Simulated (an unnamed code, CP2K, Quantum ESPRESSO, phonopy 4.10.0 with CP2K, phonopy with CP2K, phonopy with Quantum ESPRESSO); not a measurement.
# SiC (Moissanite 3C): what a setting does to phonons from forces, part 2 of 2

Which setting is enough for the force constants of SiC (Moissanite 3C)?

Quantum ESPRESSO 7.5; DFT PBE, scalar-relativistic, plane waves, JTH PAW pseudopotentials (first level; the others are named where they enter).

So far, highest optical zone-centre mode (no LO-TO term) (cm⁻¹): step 5 (force constants by phonopy, Quantum ESPRESSO PBE (own cell)) 778; step 7 (from forces to phonons, k mesh 13×13×13, PBE, phonopy 4.10.0 with CP2K) 780.

### Step 10. From forces to phonons, k mesh 3×3×3

Level of this step: DFT PBE, Gaussian and plane waves, DZVP-MOLOPT-SR-GTH basis, GTH pseudopotentials (phonopy 4.10.0 with CP2K).

phonons.py reads:

```python
import numpy as np
import phonopy

ph = phonopy.load('phonopy_disp.yaml', produce_fc=False, is_nac=False)
f = np.load('forces.npy')
ph.forces = f - f.mean(axis=1, keepdims=True)
ph.produce_force_constants()
ph.symmetrize_force_constants()
ph.run_qpoints([[0, 0, 0]])
print('THz', np.round(ph.qpoints.frequencies[0], 3))
ph.set_irreps([0, 0, 0], degeneracy_tolerance=0.05)
ph.show_irreps()
```

Run with:

```bash
$ python phonons.py
```

The log of the run:

```text
THz [-0.    -0.     0.    23.584 23.584 23.584]

-------------------------------
  Irreducible representations
-------------------------------
q-point: [0. 0. 0.]
Point group: -43m
Point group at q-point: -43m

Original rotation matrices:

     1         2         3         4         5         6
 --------  --------  --------  --------  --------  --------
  1  0  0   0  1  0   0  0  1  -1 -1 -1  -1 -1 -1   1  0  0
  0  1  0   0  0  1  -1 -1 -1   1  0  0   0  0  1  -1 -1 -1
  0  0  1  -1 -1 -1   1  0  0   0  1  0   0  1  0   0  0  1

     7         8         9        10        11        12
 --------  --------  --------  --------  --------  --------
[...]
13        14        15        16        17        18
 --------  --------  --------  --------  --------  --------
[...]
19        20        21        22        23        24
[...]
Transformation matrix:

 0.000  0.500  0.500
-0.500 -0.500  0.000
 0.500  0.000  0.500

Rotation matrices after transformation matrix:

     E        S4        C2        S4        C2        sgd
[...]
C2        sgd       C3        sgd       C3        S4
[...]
C3        sgd       C3        S4        C3        S4
 --------  --------  --------  --------  --------  --------
[...]
C3        sgd       C3        sgd       C3        S4
 --------  --------  --------  --------  --------  --------
[...]
0  0  1   0  0 -1   0  0 -1   0  0  1   0  0 -1   0  0  1
 -1  0  0   0 -1  0   1  0  0   0  1  0  -1  0  0   0 -1  0

Character table:

  1 (  -0.000): T2
    ( 3,   0.0) ( 1, 180.0) ( 1, 180.0) ( 1, 180.0) ( 1, 180.0) ( 1,   0.0)
    ( 1, 180.0) ( 1,   0.0) ( 0,   0.0) ( 1,   0.0) ( 0,   0.0) ( 1, 180.0)
    ( 0,   0.0) ( 1,   0.0) ( 0,   0.0) ( 1, 180.0) ( 0,   0.0) ( 1, 180.0)
[...]
4 (  23.584): T2
[...]
( 0,   0.0) ( 1,   0.0) ( 0,   0.0) ( 1, 180.0) ( 0,   0.0) ( 1, 180.0)
    ( 0,   0.0) ( 1,   0.0) ( 0,   0.0) ( 1,   0.0) ( 0,   0.0) ( 1, 180.0)
```

The highest optical mode goes from 778 cm⁻¹ in the first run to 787 cm⁻¹ in the same cell.

### Step 11. Side by side: Quantum ESPRESSO PBE JTH PAW 50 (own cell) and CP2K PBE DZVP-MOLOPT-SR-GTH 800, k 3x3x3

Worked out from the results:

- root-mean-square difference: 9.08 cm⁻¹
- largest difference: 9.08 cm⁻¹

Optical modes, paired by symmetry label. Frequencies side by side, by row:

```
q (reciprocal lattice)  mode  Quantum ESPRESSO PBE JTH PAW 50 (own cell) (cm⁻¹)  CP2K PBE DZVP-MOLOPT-SR-GTH 800, k 3x3x3 (cm⁻¹)
                 0 0 0     4                                              777.6                                            786.7
                 0 0 0     5                                              777.6                                            786.7
                 0 0 0     6                                              777.6                                            786.7
```

The largest difference on the solved modes is 9.1 cm⁻¹, 1.2 % of the first level's highest frequency, on a mode that goes from 778 to 787 cm⁻¹.

### Step 12. Displaced cells, k mesh 5×5×5

forces.py reads:

```python
import os
import numpy as np
from ase.io import read, write
from ase.units import Rydberg
from ase.calculators.cp2k import CP2K
from glob import glob

INP = '''&FORCE_EVAL
 &DFT
  &XC
   &XC_FUNCTIONAL PBE
   &END
  &END
  &MGRID
   REL_CUTOFF 60
  &END
  &QS
   EPS_DEFAULT 1E-12
  &END
  &KPOINTS
   SCHEME MONKHORST-PACK 5 5 5
   GAMMA_CENTERED T
  &END
  &SCF
   EPS_SCF 2E-8
   SCF_GUESS ATOMIC
   ADDED_MOS 8
   &DIAGONALIZATION
   &END
   &MIXING
    METHOD BROYDEN_MIXING
    ALPHA 0.2
    NBUFFER 10
   &END
   &SMEAR
    METHOD FERMI_DIRAC
    ELECTRONIC_TEMPERATURE 300
   &END
  &END
 &END
&END'''

def calculator(label):
    return CP2K(command='mpirun -n 2 cp2k.psmp -s', label=label, xc=None, basis_set='DZVP-MOLOPT-SR-GTH', basis_set_file='BASIS_MOLOPT',
                potential_file='GTH_POTENTIALS', pseudo_potential='GTH-PBE', cutoff=800 * Rydberg, max_scf=200,
                stress_tensor=False, print_level='MEDIUM', inp=INP)

forces = []
for name in sorted(glob('POSCAR-*')):
    atoms = read(name, format='vasp')
    atoms.calc = calculator(name.replace('POSCAR', 'disp'))
    forces.append(atoms.get_forces())
    print(name, 'energy', round(atoms.get_potential_energy(), 6), 'eV  largest force', round(float(abs(forces[-1]).max()), 5), 'eV/A', flush=True)
    atoms.calc.close()
np.save('forces.npy', np.array(forces))
```

POSCAR reads:

```
Si C 
 1.0000000000000000
     0.0000000000000000    2.1885921000000006    2.1885921000000006
     2.1885921000000006    0.0000000000000000    2.1885921000000010
     2.1885921000000006    2.1885921000000015    0.0000000000000000
 Si  C  
   1   1
Direct
  0.0000000000000000  0.0000000000000000  0.0000000000000000
  0.2500000000000000  0.2500000000000001  0.2500000000000000
```

displace.py reads:

```python
import phonopy
from phonopy.interface.calculator import read_crystal_structure, write_supercells_with_displacements

cell, info = read_crystal_structure('POSCAR', interface_mode='vasp')
ph = phonopy.Phonopy(cell, supercell_matrix=[1, 1, 1], primitive_matrix='P')
ph.generate_displacements(distance=0.02)
write_supercells_with_displacements('vasp', ph.supercell, ph.supercells_with_displacements)
ph.save('phonopy_disp.yaml')
print(len(ph.supercells_with_displacements), 'displaced supercells of', len(ph.supercell), 'atoms')
```

Run with:

```bash
$ python displace.py
$ python forces.py
```

The log of the run:

```text
POSCAR-001 energy -262.45869 eV  largest force 0.26698 eV/A
POSCAR-002 energy -262.458692 eV  largest force 0.26699 eV/A
```

The largest force component is 0.27 eV/Å.

### Step 13. Force constants by phonopy, k mesh 5×5×5

phonons.py is that of step 10.

Run with:

```bash
$ python phonons.py
```

The log of the run:

```text
THz [-0.    -0.     0.    23.418 23.418 23.418]

-------------------------------
  Irreducible representations
-------------------------------
q-point: [0. 0. 0.]
Point group: -43m
Point group at q-point: -43m

Original rotation matrices:

     1         2         3         4         5         6
 --------  --------  --------  --------  --------  --------
  1  0  0   0  1  0   0  0  1  -1 -1 -1  -1 -1 -1   1  0  0
  0  1  0   0  0  1  -1 -1 -1   1  0  0   0  0  1  -1 -1 -1
  0  0  1  -1 -1 -1   1  0  0   0  1  0   0  1  0   0  0  1

     7         8         9        10        11        12
 --------  --------  --------  --------  --------  --------
[...]
13        14        15        16        17        18
 --------  --------  --------  --------  --------  --------
[...]
19        20        21        22        23        24
[...]
Transformation matrix:

 0.000  0.500  0.500
-0.500 -0.500  0.000
 0.500  0.000  0.500

Rotation matrices after transformation matrix:

     E        S4        C2        S4        C2        sgd
[...]
C2        sgd       C3        sgd       C3        S4
[...]
C3        sgd       C3        S4        C3        S4
 --------  --------  --------  --------  --------  --------
[...]
C3        sgd       C3        sgd       C3        S4
 --------  --------  --------  --------  --------  --------
[...]
0  0  1   0  0 -1   0  0 -1   0  0  1   0  0 -1   0  0  1
 -1  0  0   0 -1  0   1  0  0   0  1  0  -1  0  0   0 -1  0

Character table:

  1 (  -0.000): T2
    ( 3,   0.0) ( 1, 180.0) ( 1, 180.0) ( 1, 180.0) ( 1, 180.0) ( 1,   0.0)
    ( 1, 180.0) ( 1,   0.0) ( 0,   0.0) ( 1,   0.0) ( 0,   0.0) ( 1, 180.0)
    ( 0,   0.0) ( 1,   0.0) ( 0,   0.0) ( 1, 180.0) ( 0,   0.0) ( 1, 180.0)
[...]
4 (  23.418): T2
[...]
( 0,   0.0) ( 1,   0.0) ( 0,   0.0) ( 1, 180.0) ( 0,   0.0) ( 1, 180.0)
    ( 0,   0.0) ( 1,   0.0) ( 0,   0.0) ( 1,   0.0) ( 0,   0.0) ( 1, 180.0)
```

The highest optical mode goes from 778 cm⁻¹ in the first run to 781 cm⁻¹ in the same cell.

### Step 14. The two compared: Quantum ESPRESSO PBE JTH PAW 50 (own cell) and CP2K PBE DZVP-MOLOPT-SR-GTH 800, k 5x5x5

Worked out from the results:

```yaml
root_mean_square_difference: 3.54 cm⁻¹
largest_difference: 3.54 cm⁻¹
```

Optical modes, paired by symmetry label. Frequencies side by side, by row:

```csv
q (reciprocal lattice),mode,Quantum ESPRESSO PBE JTH PAW 50 (own cell) (cm⁻¹),"CP2K PBE DZVP-MOLOPT-SR-GTH 800, k 5x5x5 (cm⁻¹)"
0 0 0,4,777.6,781.1
0 0 0,5,777.6,781.1
0 0 0,6,777.6,781.1
```

The largest difference on the solved modes is 3.5 cm⁻¹, 0.46 % of the first level's highest frequency, on a mode that goes from 778 to 781 cm⁻¹.

### Step 15. Displaced cells, k mesh 8×8×8

Edit forces.py of step 12 so:

```diff
@@ -20,3 +20,3 @@
   &KPOINTS
-   SCHEME MONKHORST-PACK 5 5 5
+   SCHEME MONKHORST-PACK 8 8 8
    GAMMA_CENTERED T
```

POSCAR is that of step 12.

displace.py is that of step 12.

Run with:

```bash
$ python displace.py
$ python forces.py
```

The log of the run:

```text
POSCAR-001 energy -262.49281 eV  largest force 0.26632 eV/A
POSCAR-002 energy -262.492812 eV  largest force 0.26633 eV/A
```

The largest force component is 0.27 eV/Å.

### Step 16. From forces to phonons, k mesh 8×8×8

phonons.py is that of step 13.

Run with:

```bash
$ python phonons.py
```

The log of the run:

```text
THz [-0.     0.     0.    23.389 23.389 23.389]

-------------------------------
  Irreducible representations
-------------------------------
q-point: [0. 0. 0.]
Point group: -43m
Point group at q-point: -43m

Original rotation matrices:

     1         2         3         4         5         6
 --------  --------  --------  --------  --------  --------
  1  0  0   0  1  0   0  0  1  -1 -1 -1  -1 -1 -1   1  0  0
  0  1  0   0  0  1  -1 -1 -1   1  0  0   0  0  1  -1 -1 -1
  0  0  1  -1 -1 -1   1  0  0   0  1  0   0  1  0   0  0  1

     7         8         9        10        11        12
 --------  --------  --------  --------  --------  --------
[...]
13        14        15        16        17        18
 --------  --------  --------  --------  --------  --------
[...]
19        20        21        22        23        24
[...]
Transformation matrix:

 0.000  0.500  0.500
-0.500 -0.500  0.000
 0.500  0.000  0.500

Rotation matrices after transformation matrix:

     E        S4        C2        S4        C2        sgd
[...]
C2        sgd       C3        sgd       C3        S4
[...]
C3        sgd       C3        S4        C3        S4
 --------  --------  --------  --------  --------  --------
[...]
C3        sgd       C3        sgd       C3        S4
 --------  --------  --------  --------  --------  --------
[...]
0  0  1   0  0 -1   0  0 -1   0  0  1   0  0 -1   0  0  1
 -1  0  0   0 -1  0   1  0  0   0  1  0  -1  0  0   0 -1  0

Character table:

  1 (  -0.000): T2
    ( 3,   0.0) ( 1, 180.0) ( 1, 180.0) ( 1, 180.0) ( 1, 180.0) ( 1,   0.0)
    ( 1, 180.0) ( 1,   0.0) ( 0,   0.0) ( 1,   0.0) ( 0,   0.0) ( 1, 180.0)
    ( 0,   0.0) ( 1,   0.0) ( 0,   0.0) ( 1, 180.0) ( 0,   0.0) ( 1, 180.0)
[...]
4 (  23.389): T2
[...]
( 0,   0.0) ( 1,   0.0) ( 0,   0.0) ( 1, 180.0) ( 0,   0.0) ( 1, 180.0)
    ( 0,   0.0) ( 1,   0.0) ( 0,   0.0) ( 1,   0.0) ( 0,   0.0) ( 1, 180.0)
```

The highest optical mode goes from 777.6 cm⁻¹ in the first run to 780.2 cm⁻¹ in the same cell.

### Step 17. The two compared: Quantum ESPRESSO PBE JTH PAW 50 (own cell) and CP2K PBE DZVP-MOLOPT-SR-GTH 800, k 8x8x8

Modes are paired by rank here, not by symmetry.

Numbers from this step:

* root-mean-square difference: 2.58 cm⁻¹
* largest difference: 2.58 cm⁻¹

Mode numbers are those of the first run; the acoustic modes at Γ are left out. Frequencies side by side, by row:

```
q (reciprocal lattice)  mode  Quantum ESPRESSO PBE JTH PAW 50 (own cell) (cm⁻¹)  CP2K PBE DZVP-MOLOPT-SR-GTH 800, k 8x8x8 (cm⁻¹)
                 0 0 0     4                                              777.6                                            780.2
                 0 0 0     5                                              777.6                                            780.2
                 0 0 0     6                                              777.6                                            780.2
```

The largest difference on the solved modes is 2.6 cm⁻¹, 0.33 % of the first level's highest frequency.

### Step 18. Forces on displaced atoms, k mesh 10×10×10

Edit forces.py of step 15 so:

```diff
@@ -20,3 +20,3 @@
   &KPOINTS
-   SCHEME MONKHORST-PACK 8 8 8
+   SCHEME MONKHORST-PACK 10 10 10
    GAMMA_CENTERED T
```

POSCAR is that of step 15.

displace.py is that of step 15.

Run with:

```bash
$ python displace.py
$ python forces.py
```

The log of the run:

```text
POSCAR-001 energy -262.493858 eV  largest force 0.26629 eV/A
POSCAR-002 energy -262.49386 eV  largest force 0.26629 eV/A
```

The largest force component is 0.27 eV/Å.

### Step 19. Force constants by phonopy, k mesh 10×10×10

phonons.py is that of step 16.

Run with:

```bash
$ python phonons.py
```

The log of the run:

```text
THz [-0.    -0.     0.    23.387 23.387 23.387]

-------------------------------
  Irreducible representations
-------------------------------
q-point: [0. 0. 0.]
Point group: -43m
Point group at q-point: -43m

Original rotation matrices:

     1         2         3         4         5         6
 --------  --------  --------  --------  --------  --------
  1  0  0   0  1  0   0  0  1  -1 -1 -1  -1 -1 -1   1  0  0
  0  1  0   0  0  1  -1 -1 -1   1  0  0   0  0  1  -1 -1 -1
  0  0  1  -1 -1 -1   1  0  0   0  1  0   0  1  0   0  0  1

     7         8         9        10        11        12
 --------  --------  --------  --------  --------  --------
[...]
13        14        15        16        17        18
 --------  --------  --------  --------  --------  --------
[...]
19        20        21        22        23        24
[...]
Transformation matrix:

 0.000  0.500  0.500
-0.500 -0.500  0.000
 0.500  0.000  0.500

Rotation matrices after transformation matrix:

     E        S4        C2        S4        C2        sgd
[...]
C2        sgd       C3        sgd       C3        S4
[...]
C3        sgd       C3        S4        C3        S4
 --------  --------  --------  --------  --------  --------
[...]
C3        sgd       C3        sgd       C3        S4
 --------  --------  --------  --------  --------  --------
[...]
0  0  1   0  0 -1   0  0 -1   0  0  1   0  0 -1   0  0  1
 -1  0  0   0 -1  0   1  0  0   0  1  0  -1  0  0   0 -1  0

Character table:

  1 (  -0.000): T2
    ( 3,   0.0) ( 1, 180.0) ( 1, 180.0) ( 1, 180.0) ( 1, 180.0) ( 1,   0.0)
    ( 1, 180.0) ( 1,   0.0) ( 0,   0.0) ( 1,   0.0) ( 0,   0.0) ( 1, 180.0)
    ( 0,   0.0) ( 1,   0.0) ( 0,   0.0) ( 1, 180.0) ( 0,   0.0) ( 1, 180.0)
[...]
4 (  23.387): T2
[...]
( 0,   0.0) ( 1,   0.0) ( 0,   0.0) ( 1, 180.0) ( 0,   0.0) ( 1, 180.0)
    ( 0,   0.0) ( 1,   0.0) ( 0,   0.0) ( 1,   0.0) ( 0,   0.0) ( 1, 180.0)
```

The highest optical mode goes from 777.6 cm⁻¹ in the first run to 780.1 cm⁻¹ in the same cell.

### Step 20. Side by side: Quantum ESPRESSO PBE JTH PAW 50 (own cell) and CP2K PBE DZVP-MOLOPT-SR-GTH 800, k 10x10x10

Modes are paired by rank here, not by symmetry.

Worked out from the results:

```yaml
root_mean_square_difference: 2.52 cm⁻¹
largest_difference: 2.52 cm⁻¹
```

Mode numbers are those of the first run; the acoustic modes at Γ are left out. Frequencies side by side, by row:

```
q (reciprocal lattice)  mode  Quantum ESPRESSO PBE JTH PAW 50 (own cell) (cm⁻¹)  CP2K PBE DZVP-MOLOPT-SR-GTH 800, k 10x10x10 (cm⁻¹)
                 0 0 0     4                                              777.6                                               780.1
                 0 0 0     5                                              777.6                                               780.1
                 0 0 0     6                                              777.6                                               780.1
```

The largest difference on the solved modes is 2.5 cm⁻¹, 0.32 % of the first level's highest frequency.

### Step 21. The ladder

Results are set side by side.

Optical modes at the zone centre, no LO-TO term. Levels:

```
                                      level  volume (Å³/atom)  highest (cm⁻¹)  median (cm⁻¹)  lowest optical (cm⁻¹)  imaginary modes
 Quantum ESPRESSO PBE JTH PAW 50 (own cell)             10.48           777.6          777.6                  777.6                0
CP2K PBE DZVP-MOLOPT-SR-GTH 800, k 13x13x13             10.48           780.1          780.1                  780.1                0
   CP2K PBE DZVP-MOLOPT-SR-GTH 800, k 3x3x3             10.48           786.7          786.7                  786.7                0
   CP2K PBE DZVP-MOLOPT-SR-GTH 800, k 5x5x5             10.48           781.1          781.1                  781.1                0
   CP2K PBE DZVP-MOLOPT-SR-GTH 800, k 8x8x8             10.48           780.2          780.2                  780.2                0
CP2K PBE DZVP-MOLOPT-SR-GTH 800, k 10x10x10             10.48           780.1          780.1                  780.1                0
```

The highest mode spans 777.6 to 786.7 cm⁻¹ over the rows.

### Step 22. Results

| Quantity | Value |
| --- | --- |
| space group after relaxation | F-43m |
| highest and lowest optical mode, Quantum ESPRESSO PBE JTH PAW 50 (own cell) | 778 and 778 cm⁻¹ |
| highest and lowest optical mode, CP2K PBE DZVP-MOLOPT-SR-GTH 800, k 13x13x13 | 780 and 780 cm⁻¹ |
| highest and lowest optical mode, CP2K PBE DZVP-MOLOPT-SR-GTH 800, k 3x3x3 | 787 and 787 cm⁻¹ |
| highest and lowest optical mode, CP2K PBE DZVP-MOLOPT-SR-GTH 800, k 5x5x5 | 781 and 781 cm⁻¹ |
| highest and lowest optical mode, CP2K PBE DZVP-MOLOPT-SR-GTH 800, k 8x8x8 | 780 and 780 cm⁻¹ |
| highest and lowest optical mode, CP2K PBE DZVP-MOLOPT-SR-GTH 800, k 10x10x10 | 780 and 780 cm⁻¹ |
| highest optical zone-centre mode (no LO-TO term) (first level) | 777.6 cm⁻¹ |

What this shows: Beside k 13x13x13, k 3x3x3, k 5x5x5, k 8x8x8 and k 10x10x10 hold all modes within the tolerance of 8 cm⁻¹, so every setting tried is enough at that level. Against the plane-wave reference k 13x13x13 misses by 0.32 % of its highest frequency (root mean square), an offset that the series doesn't resolve (program, basis, potentials). With Quantum ESPRESSO PBE the optical modes of SiC (Moissanite 3C) at the zone centre lie at 778 cm⁻¹, so it is stable at Γ. Without the LO-TO term the highest polar mode is the transverse one. No row of the table has an imaginary mode at the zone centre; other wavevectors were not solved. All members share one cell. These are harmonic frequencies at zero temperature: anharmonic shifts and linewidths and thermal expansion are left out.

[Host names and launcher messages were left out of these logs when they were recorded.]

[Logs are printed without paths, hosts, clocks, repeated set-up lines and the standing remarks that a program may print on its own settings, such as how far it seeks lower states.]

[Hosts, paths, dates, database ids (printed as entryN), source tags and the programs' standing remarks are cut or masked in the printed files.]
